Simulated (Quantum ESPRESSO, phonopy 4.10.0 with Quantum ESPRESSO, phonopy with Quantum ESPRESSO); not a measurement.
# ThSb (Fm-3m): what a setting does to phonons from forces

Wanted: convergence of finite-displacement phonons of ThSb (Fm-3m).

Method: DFT LDA, scalar-relativistic, plane waves, norm-conserving (PseudoDojo; actinides from the unnamed code's generator) pseudopotentials, in Quantum ESPRESSO 7.5.

### 1. Set-up

The structure is cubic, space group Fm-3m (No. 225). The conventional cell has a = 6.318 Å, b = 6.318 Å, c = 6.318 Å, α = 90.00°, β = 90.00°, γ = 90.00°. Nearest to Th lie 6 Sb at 3.16 Å. Nearest to Sb lie 6 Th at 3.16 Å. Farther neighbours are not listed.

### 2. Forces on displaced atoms, k mesh 16×16×16

At the zone centre all cells move alike, so single atoms of the unit cell are moved, by 0.02 Å along the few directions that symmetry leaves unlike. Plane waves with NC (PseudoDojo; actinides from the unnamed code's generator) potentials: the basis doesn't move with the atoms and converges with the cutoff.

File forces.py:

```python
import os
import numpy as np
from ase.io import read, write
from ase.calculators.espresso import Espresso, EspressoProfile
from glob import glob

def calculator(label):
    return Espresso(profile=EspressoProfile(command='mpirun -n 4 pw.x -nk 4', pseudo_dir=os.path.abspath('pseudo')), directory=label,
                    pseudopotentials={'Th': 'Th.upf', 'Sb': 'Sb.upf'}, kpts=(16, 16, 16),
                    input_data=dict(ecutwfc=122.0, ecutrho=488.0, occupations='smearing', smearing='mv', degauss=0.01, conv_thr=1e-10,
                                    mixing_beta=0.7, electron_maxstep=200, tprnfor=True, tstress=False))

forces = []
for name in sorted(glob('POSCAR-*')):
    atoms = read(name, format='vasp')
    atoms.calc = calculator(name.replace('POSCAR', 'disp'))
    forces.append(atoms.get_forces())
    print(name, 'energy', round(atoms.get_potential_energy(), 6), 'eV  largest force', round(float(abs(forces[-1]).max()), 5), 'eV/A', flush=True)
np.save('forces.npy', np.array(forces))
```

File POSCAR:

```
Th Sb
 1.0000000000000000
    -3.1589999999999998    0.0000000000000000    3.1589999999999998
     0.0000000000000000    3.1589999999999998    3.1589999999999998
    -3.1589999999999998    3.1589999999999998    0.0000000000000000
 Th  Sb 
   1   1
Direct
 -0.0000000000000000  0.0000000000000000 -0.0000000000000000
  0.5000000000000001  0.5000000000000001  0.4999999999999999
```

File displace.py:

```python
import phonopy
from phonopy.interface.calculator import read_crystal_structure, write_supercells_with_displacements

cell, info = read_crystal_structure('POSCAR', interface_mode='vasp')
ph = phonopy.Phonopy(cell, supercell_matrix=[1, 1, 1], primitive_matrix='P')
ph.generate_displacements(distance=0.02)
write_supercells_with_displacements('vasp', ph.supercell, ph.supercells_with_displacements)
ph.save('phonopy_disp.yaml')
print(len(ph.supercells_with_displacements), 'displaced supercells of', len(ph.supercell), 'atoms')
```

On the command line:

```
$ python displace.py
$ python forces.py
```

What it wrote:

```text

```

Run time: 13 min. Hardware: 4 MPI ranks of Arm Neoverse V2, shared host.

The run was cut off at its time limit.

The time allotted to this level ran out, so this level gives no phonons.

### 3. Forces on displaced atoms, k mesh 4×4×4

Forces are sums over the zone, so the k mesh is scanned at a fixed cell.

forces.py, as its differences from that of step 2:

```diff
@@ -8,3 +8,3 @@
     return Espresso(profile=EspressoProfile(command='mpirun -n 4 pw.x -nk 4', pseudo_dir=os.path.abspath('pseudo')), directory=label,
-                    pseudopotentials={'Th': 'Th.upf', 'Sb': 'Sb.upf'}, kpts=(16, 16, 16),
+                    pseudopotentials={'Th': 'Th.upf', 'Sb': 'Sb.upf'}, kpts=(4, 4, 4),
                     input_data=dict(ecutwfc=122.0, ecutrho=488.0, occupations='smearing', smearing='mv', degauss=0.01, conv_thr=1e-10,
```

POSCAR is that of step 2.

displace.py is that of step 2.

On the command line:

```
$ python displace.py
$ python forces.py
```

What it wrote:

```text
POSCAR-001 energy -14276.487661 eV  largest force 0.09856 eV/A
POSCAR-002 energy -14276.487661 eV  largest force 0.09855 eV/A
```

Elapsed: 61 s, on 4 MPI ranks.

The largest force component is 0.099 eV/Å.

### 4. Force constants by phonopy, k mesh 4×4×4

Forces over shifts give the constants, symmetry fills in the rest, and the drift of the forces is removed so that the acoustic modes vanish at Γ.

File phonons.py:

```python
import numpy as np
import phonopy

ph = phonopy.load('phonopy_disp.yaml', produce_fc=False, is_nac=False)
f = np.load('forces.npy')
ph.forces = f - f.mean(axis=1, keepdims=True)
ph.produce_force_constants()
ph.symmetrize_force_constants()
ph.run_qpoints([[0, 0, 0]])
print('THz', np.round(ph.qpoints.frequencies[0], 3))
ph.set_irreps([0, 0, 0], degeneracy_tolerance=0.05)
ph.show_irreps()
```

On the command line:

```
$ python phonons.py
```

What it wrote:

```text
THz [-0.     0.     0.     4.618  4.618  4.618]

-------------------------------
  Irreducible representations
-------------------------------
q-point: [0. 0. 0.]
Point group: m-3m
Point group at q-point: m-3m

Original rotation matrices:

     1         2         3         4         5         6
 --------  --------  --------  --------  --------  --------
  1  0  0  -1  0  0   1  1  1  -1 -1 -1   0  1  0   0 -1  0
  0  1  0   0 -1  0   0  0 -1   0  0  1   1  0  0  -1  0  0
  0  0  1   0  0 -1  -1  0  0   1  0  0  -1 -1 -1   1  1  1

     7         8         9        10        11        12
 --------  --------  --------  --------  --------  --------
  0  0 -1   0  0  1   0  0  1   0  0 -1  -1  0  0   1  0  0
  1  1  1  -1 -1 -1  -1 -1 -1   1  1  1   0 -1  0   0  1  0
  0 -1  0   0  1  0   1  0  0  -1  0  0   1  1  1  -1 -1 -1

    13        14        15        16        17        18
 --------  --------  --------  --------  --------  --------
 -1 -1 -1   1  1  1   0 -1  0   0  1  0   0  0  1   0  0 -1
  0  0  1   0  0 -1  -1  0  0   1  0  0   0  1  0   0 -1  0
  0  1  0   0 -1  0   0  0 -1   0  0  1  -1 -1 -1   1  1  1

    19        20        21        22        23        24
 --------  --------  --------  --------  --------  --------
 -1  0  0   1  0  0  -1 -1 -1   1  1  1   0 -1  0   0  1  0
  0  0 -1   0  0  1   1  0  0  -1  0  0   1  1  1  -1 -1 -1
  0 -1  0   0  1  0   0  0  1   0  0 -1  -1  0  0   1  0  0

    25        26        27        28        29        30
 --------  --------  --------  --------  --------  --------
  1  0  0  -1  0  0   1  1  1  -1 -1 -1   0  1  0   0 -1  0
 -1 -1 -1   1  1  1   0 -1  0   0  1  0   0  0  1   0  0 -1
  0  1  0   0 -1  0   0  0 -1   0  0  1   1  0  0  -1  0  0

    31        32        33        34        35        36
 --------  --------  --------  --------  --------  --------
  0  0 -1   0  0  1  -1 -1 -1   1  1  1   0 -1  0   0  1  0
[...]
37        38        39        40        41        42
 --------  --------  --------  --------  --------  --------
[...]
43        44        45        46        47        48
 --------  --------  --------  --------  --------  --------
[...]
Transformation matrix:

-0.500  0.000 -0.500
 0.000  0.500  0.500
 0.500  0.500  0.000

Rotation matrices after transformation matrix:

     E         i        C4        S4       C4^2       sgh
 --------  --------  --------  --------  --------  --------
[...]
C4        S4       C4^2       sgh       C2        sgd
 --------  --------  --------  --------  --------  --------
[...]
C4^2       sgh       C2        sgd       C3        S6
 --------  --------  --------  --------  --------  --------
[...]
C2        sgd       C3        S6        C4        S4
 --------  --------  --------  --------  --------  --------
[...]
C3        S6        C2        sgd       C3        S6
 --------  --------  --------  --------  --------  --------
[...]
C4        S4        C3        S6        C4        S4
 --------  --------  --------  --------  --------  --------
[...]
0  1  0   0 -1  0   0  0  1   0  0 -1   0  0  1   0  0 -1
  1  0  0  -1  0  0   1  0  0  -1  0  0   0 -1  0   0  1  0

    C3        S6        C2        sgd       C3        S6
 --------  --------  --------  --------  --------  --------
  0 -1  0   0  1  0  -1  0  0   1  0  0   0 -1  0   0  1  0
  0  0  1   0  0 -1   0  0  1   0  0 -1   0  0 -1   0  0  1
 -1  0  0   1  0  0   0  1  0   0 -1  0   1  0  0  -1  0  0

    C2        sgd       C3        S6        C4        S4
 --------  --------  --------  --------  --------  --------
 -1  0  0   1  0  0   0  1  0   0 -1  0   1  0  0  -1  0  0
  0  0 -1   0  0  1   0  0 -1   0  0  1   0  0 -1   0  0  1
  0 -1  0   0  1  0  -1  0  0   1  0  0   0  1  0   0 -1  0

Character table:

  1 (  -0.000): T1u
    ( 3,   0.0) ( 3, 180.0) ( 1,   0.0) ( 1, 180.0) ( 1, 180.0) ( 1,   0.0)
    ( 1,   0.0) ( 1, 180.0) ( 1, 180.0) ( 1,   0.0) ( 1, 180.0) ( 1,   0.0)
    ( 1, 180.0) ( 1,   0.0) ( 1, 180.0) ( 1,   0.0) ( 0,   0.0) ( 0,   0.0)
    ( 1, 180.0) ( 1,   0.0) ( 0,   0.0) ( 0,   0.0) ( 1,   0.0) ( 1, 180.0)
    ( 0,   0.0) ( 0,   0.0) ( 1, 180.0) ( 1,   0.0) ( 0,   0.0) ( 0,   0.0)
    ( 1,   0.0) ( 1, 180.0) ( 0,   0.0) ( 0,   0.0) ( 1,   0.0) ( 1, 180.0)
    ( 0,   0.0) ( 0,   0.0) ( 1, 180.0) ( 1,   0.0) ( 0,   0.0) ( 0,   0.0)
    ( 1, 180.0) ( 1,   0.0) ( 0,   0.0) ( 0,   0.0) ( 1,   0.0) ( 1, 180.0)

  4 (   4.618): T1u
    ( 3,   0.0) ( 3, 180.0) ( 1,   0.0) ( 1, 180.0) ( 1, 180.0) ( 1,   0.0)
    ( 1,   0.0) ( 1, 180.0) ( 1, 180.0) ( 1,   0.0) ( 1, 180.0) ( 1,   0.0)
    ( 1, 180.0) ( 1,   0.0) ( 1, 180.0) ( 1,   0.0) ( 0,   0.0) ( 0,   0.0)
    ( 1, 180.0) ( 1,   0.0) ( 0,   0.0) ( 0,   0.0) ( 1,   0.0) ( 1, 180.0)
    ( 0,   0.0) ( 0,   0.0) ( 1, 180.0) ( 1,   0.0) ( 0,   0.0) ( 0,   0.0)
    ( 1,   0.0) ( 1, 180.0) ( 0,   0.0) ( 0,   0.0) ( 1,   0.0) ( 1, 180.0)
    ( 0,   0.0) ( 0,   0.0) ( 1, 180.0) ( 1,   0.0) ( 0,   0.0) ( 0,   0.0)
    ( 1, 180.0) ( 1,   0.0) ( 0,   0.0) ( 0,   0.0) ( 1,   0.0) ( 1, 180.0)
```

Worked out from the results:

| Quantity | Value |
| --- | --- |
| highest optical zone-centre mode (no LO-TO term) | 154.1 cm⁻¹ |
| lowest optical zone-centre mode | 154.1 cm⁻¹ |

No LO-TO term; unit eigenvectors of the mass-weighted matrix. Modes at Γ, with each element's share of the kinetic energy:

| mode | frequency (cm⁻¹) | symmetry | Th % | Sb % |
| --- | --- | --- | --- | --- |
| 1 | 0.0 | T1u | 66 | 34 |
| 2 | 0.0 | T1u | 66 | 34 |
| 3 | 0.0 | T1u | 66 | 34 |
| 4 | 154.1 | T1u | 34 | 66 |
| 5 | 154.1 | T1u | 34 | 66 |
| 6 | 154.1 | T1u | 34 | 66 |

Displacements in mode 4 (154.1 cm⁻¹), the largest set to 1:
```
Th1  0.00 -0.02 -0.52
Sb2  0.00  0.05  1.00
```

The lowest optical mode at Γ lies at 154 cm⁻¹.

### 5. Displaced cells, k mesh 6×6×6

forces.py, as its differences from that of step 3:

```diff
@@ -8,3 +8,3 @@
     return Espresso(profile=EspressoProfile(command='mpirun -n 4 pw.x -nk 4', pseudo_dir=os.path.abspath('pseudo')), directory=label,
-                    pseudopotentials={'Th': 'Th.upf', 'Sb': 'Sb.upf'}, kpts=(4, 4, 4),
+                    pseudopotentials={'Th': 'Th.upf', 'Sb': 'Sb.upf'}, kpts=(6, 6, 6),
                     input_data=dict(ecutwfc=122.0, ecutrho=488.0, occupations='smearing', smearing='mv', degauss=0.01, conv_thr=1e-10,
```

POSCAR is that of step 3.

displace.py is that of step 3.

On the command line:

```
$ python displace.py
$ python forces.py
```

What it wrote:

```text
POSCAR-001 energy -14276.475688 eV  largest force 0.10442 eV/A
POSCAR-002 energy -14276.475688 eV  largest force 0.10444 eV/A
```

The job ended after 2.3 min (4 MPI ranks).

The largest force component is 0.10 eV/Å.

### 6. From forces to phonons, k mesh 6×6×6

phonons.py is that of step 4.

On the command line:

```
$ python phonons.py
```

What it wrote:

```text
THz [-0.     0.     0.     4.754  4.754  4.754]

-------------------------------
  Irreducible representations
-------------------------------
q-point: [0. 0. 0.]
Point group: m-3m
Point group at q-point: m-3m

Original rotation matrices:

     1         2         3         4         5         6
 --------  --------  --------  --------  --------  --------
  1  0  0  -1  0  0   1  1  1  -1 -1 -1   0  1  0   0 -1  0
  0  1  0   0 -1  0   0  0 -1   0  0  1   1  0  0  -1  0  0
  0  0  1   0  0 -1  -1  0  0   1  0  0  -1 -1 -1   1  1  1

     7         8         9        10        11        12
 --------  --------  --------  --------  --------  --------
[...]
13        14        15        16        17        18
 --------  --------  --------  --------  --------  --------
[...]
37        38        39        40        41        42
[...]
43        44        45        46        47        48
[...]
Transformation matrix:

-0.500  0.000 -0.500
 0.000  0.500  0.500
 0.500  0.500  0.000

[...]
C4        S4       C4^2       sgh       C2        sgd
[...]
C4^2       sgh       C2        sgd       C3        S6
[...]
C2        sgd       C3        S6        C4        S4
[...]
C3        S6        C2        sgd       C3        S6
[...]
C4        S4        C3        S6        C4        S4
[...]
C3        S6        C2        sgd       C3        S6
 --------  --------  --------  --------  --------  --------
[...]
C2        sgd       C3        S6        C4        S4
 --------  --------  --------  --------  --------  --------
[...]
0  0 -1   0  0  1   0  0 -1   0  0  1   0  0 -1   0  0  1
  0 -1  0   0  1  0  -1  0  0   1  0  0   0  1  0   0 -1  0

Character table:

  1 (  -0.000): T1u
    ( 3,   0.0) ( 3, 180.0) ( 1,   0.0) ( 1, 180.0) ( 1, 180.0) ( 1,   0.0)
    ( 1,   0.0) ( 1, 180.0) ( 1, 180.0) ( 1,   0.0) ( 1, 180.0) ( 1,   0.0)
    ( 1, 180.0) ( 1,   0.0) ( 1, 180.0) ( 1,   0.0) ( 0,   0.0) ( 0,   0.0)
[...]
4 (   4.754): T1u
[...]
( 0,   0.0) ( 0,   0.0) ( 1, 180.0) ( 1,   0.0) ( 0,   0.0) ( 0,   0.0)
    ( 1, 180.0) ( 1,   0.0) ( 0,   0.0) ( 0,   0.0) ( 1,   0.0) ( 1, 180.0)
```

The highest optical mode goes from 154 cm⁻¹ in the first run to 159 cm⁻¹ in the same cell.

### 7. Side by side: Quantum ESPRESSO LDA PseudoDojo 122, k 4x4x4 and Quantum ESPRESSO LDA PseudoDojo 122, k 6x6x6

Both runs label their modes, so like is set beside like.

Numbers from this step:

```yaml
root_mean_square_difference: 4.52 cm⁻¹
largest_difference: 4.52 cm⁻¹
```

Optical modes, paired by symmetry label. Frequencies side by side, by row:

| q (reciprocal lattice) | mode | Quantum ESPRESSO LDA PseudoDojo 122, k 4x4x4 (cm⁻¹) | Quantum ESPRESSO LDA PseudoDojo 122, k 6x6x6 (cm⁻¹) |
| --- | --- | --- | --- |
| 0 0 0 | 4 | 154.1 | 158.6 |
| 0 0 0 | 5 | 154.1 | 158.6 |
| 0 0 0 | 6 | 154.1 | 158.6 |

The largest difference on the solved modes is 4.5 cm⁻¹, 2.9 % of the first level's highest frequency, on a mode that goes from 154 to 159 cm⁻¹.

### 8. Forces on displaced atoms, k mesh 9×9×9

forces.py, as its differences from that of step 5:

```diff
@@ -8,3 +8,3 @@
     return Espresso(profile=EspressoProfile(command='mpirun -n 4 pw.x -nk 4', pseudo_dir=os.path.abspath('pseudo')), directory=label,
-                    pseudopotentials={'Th': 'Th.upf', 'Sb': 'Sb.upf'}, kpts=(6, 6, 6),
+                    pseudopotentials={'Th': 'Th.upf', 'Sb': 'Sb.upf'}, kpts=(9, 9, 9),
                     input_data=dict(ecutwfc=122.0, ecutrho=488.0, occupations='smearing', smearing='mv', degauss=0.01, conv_thr=1e-10,
```

POSCAR is that of step 5.

displace.py is that of step 5.

On the command line:

```
$ python displace.py
$ python forces.py
```

What it wrote:

```text
POSCAR-001 energy -14276.478629 eV  largest force 0.10238 eV/A
POSCAR-002 energy -14276.478629 eV  largest force 0.10238 eV/A
```

The job ended after 6.1 min (4 MPI ranks; 24 min of CPU time).

The largest force component is 0.10 eV/Å.

### 9. Force constants by phonopy, k mesh 9×9×9

phonons.py is that of step 6.

On the command line:

```
$ python phonons.py
```

What it wrote:

```text
THz [-0.     0.     0.     4.707  4.707  4.707]

-------------------------------
  Irreducible representations
-------------------------------
q-point: [0. 0. 0.]
Point group: m-3m
Point group at q-point: m-3m

Original rotation matrices:

     1         2         3         4         5         6
 --------  --------  --------  --------  --------  --------
  1  0  0  -1  0  0   1  1  1  -1 -1 -1   0  1  0   0 -1  0
  0  1  0   0 -1  0   0  0 -1   0  0  1   1  0  0  -1  0  0
  0  0  1   0  0 -1  -1  0  0   1  0  0  -1 -1 -1   1  1  1

     7         8         9        10        11        12
 --------  --------  --------  --------  --------  --------
[...]
13        14        15        16        17        18
 --------  --------  --------  --------  --------  --------
[...]
37        38        39        40        41        42
[...]
43        44        45        46        47        48
[...]
Transformation matrix:

-0.500  0.000 -0.500
 0.000  0.500  0.500
 0.500  0.500  0.000

[...]
C4        S4       C4^2       sgh       C2        sgd
[...]
C4^2       sgh       C2        sgd       C3        S6
[...]
C2        sgd       C3        S6        C4        S4
[...]
C3        S6        C2        sgd       C3        S6
[...]
C4        S4        C3        S6        C4        S4
[...]
C3        S6        C2        sgd       C3        S6
 --------  --------  --------  --------  --------  --------
[...]
C2        sgd       C3        S6        C4        S4
 --------  --------  --------  --------  --------  --------
[...]
0  0 -1   0  0  1   0  0 -1   0  0  1   0  0 -1   0  0  1
  0 -1  0   0  1  0  -1  0  0   1  0  0   0  1  0   0 -1  0

Character table:

  1 (  -0.000): T1u
    ( 3,   0.0) ( 3, 180.0) ( 1,   0.0) ( 1, 180.0) ( 1, 180.0) ( 1,   0.0)
    ( 1,   0.0) ( 1, 180.0) ( 1, 180.0) ( 1,   0.0) ( 1, 180.0) ( 1,   0.0)
    ( 1, 180.0) ( 1,   0.0) ( 1, 180.0) ( 1,   0.0) ( 0,   0.0) ( 0,   0.0)
[...]
4 (   4.707): T1u
[...]
( 0,   0.0) ( 0,   0.0) ( 1, 180.0) ( 1,   0.0) ( 0,   0.0) ( 0,   0.0)
    ( 1, 180.0) ( 1,   0.0) ( 0,   0.0) ( 0,   0.0) ( 1,   0.0) ( 1, 180.0)
```

The highest optical mode goes from 154.1 cm⁻¹ in the first run to 157.0 cm⁻¹ in the same cell.

### 10. The two compared: Quantum ESPRESSO LDA PseudoDojo 122, k 4x4x4 and Quantum ESPRESSO LDA PseudoDojo 122, k 9x9x9

Modes are paired by rank here, not by symmetry.

Numbers from this step:

```yaml
root_mean_square_difference: 2.96 cm⁻¹
largest_difference: 2.96 cm⁻¹
```

Mode numbers are those of the first run; the acoustic modes at Γ are left out. Frequencies side by side, by row:

| q (reciprocal lattice) | mode | Quantum ESPRESSO LDA PseudoDojo 122, k 4x4x4 (cm⁻¹) | Quantum ESPRESSO LDA PseudoDojo 122, k 9x9x9 (cm⁻¹) |
| --- | --- | --- | --- |
| 0 0 0 | 4 | 154.1 | 157 |
| 0 0 0 | 5 | 154.1 | 157 |
| 0 0 0 | 6 | 154.1 | 157 |

The largest difference on the solved modes is 3.0 cm⁻¹, 1.9 % of the first level's highest frequency.

(Continued in part 2 of 2.)

[Host names and launcher messages were left out of these logs when they were recorded.]

[Logs are printed without paths, hosts, clocks, repeated set-up lines and the standing remarks that a program may print on its own settings, such as how far it seeks lower states.]

[Hosts, paths, dates, database ids (printed as entryN), source tags and the programs' standing remarks are cut or masked in the printed files.]
